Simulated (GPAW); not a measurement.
An input for GPAW 26.7.0 (LiCl (Fm-3m)):

```python
import json
import numpy as np
from gpaw.mpi import world
from gpaw.response.g0w0 import G0W0

gw = G0W0('full.gpw',
    filename='gw',
    kpts=[0],
    bands=(2, 6),
    ecut=105,
    nbands=83,
    integrate_gamma='WS',
    ppa=True,
    xc='rALDA',
    fxc_mode='GWG')
gw.calculate()
res = {mode: {k: v for k, v in r.items() if k != 'sigma_eskwn'}
       for mode, r in gw.all_results.items()}

if world.rank == 0:
    with open('result.json', 'w') as f:
        json.dump(res, f, default=lambda x: x.tolist())
```

```sh
mpirun -n 4 gpaw python run.py
```

The stored states that it reads are on a 6×6×6 mesh. The structure is cubic, space group Fm-3m (No. 225). Conventional cell: a = 5.143 Å, b = 5.143 Å, c = 5.143 Å, α = 90.00°, β = 90.00°, γ = 90.00°. Nearest to Li lie 6 Cl at 2.57 Å. Nearest to Cl lie 6 Li at 2.57 Å. Farther neighbours and most contacts between anions are not listed.

**Question.** Estimate wall time and host memory on 4 MPI ranks of Arm Neoverse V1, shared host.

It took 93 s; on shared hardware allow 46 s to 3.1 min. Peak host memory was 1.5 GiB.

The screening grows as filled bands × empty bands × pairs of k points, times the square of the screening basis for the matrix.

[Paths, hosts, dates, memory and timing lines, banners, echoed tables and standing remarks are left out of the program output.]

[Logs are printed without paths, hosts, clocks, repeated set-up lines and the standing remarks that a program may print on its own settings, such as how far it seeks lower states.]

[Runs of the session that timed out or met a known fault of the program may be left out.]

[Hosts, paths, dates, database ids (printed as entryN), source tags and the programs' standing remarks are cut or masked in the printed files.]
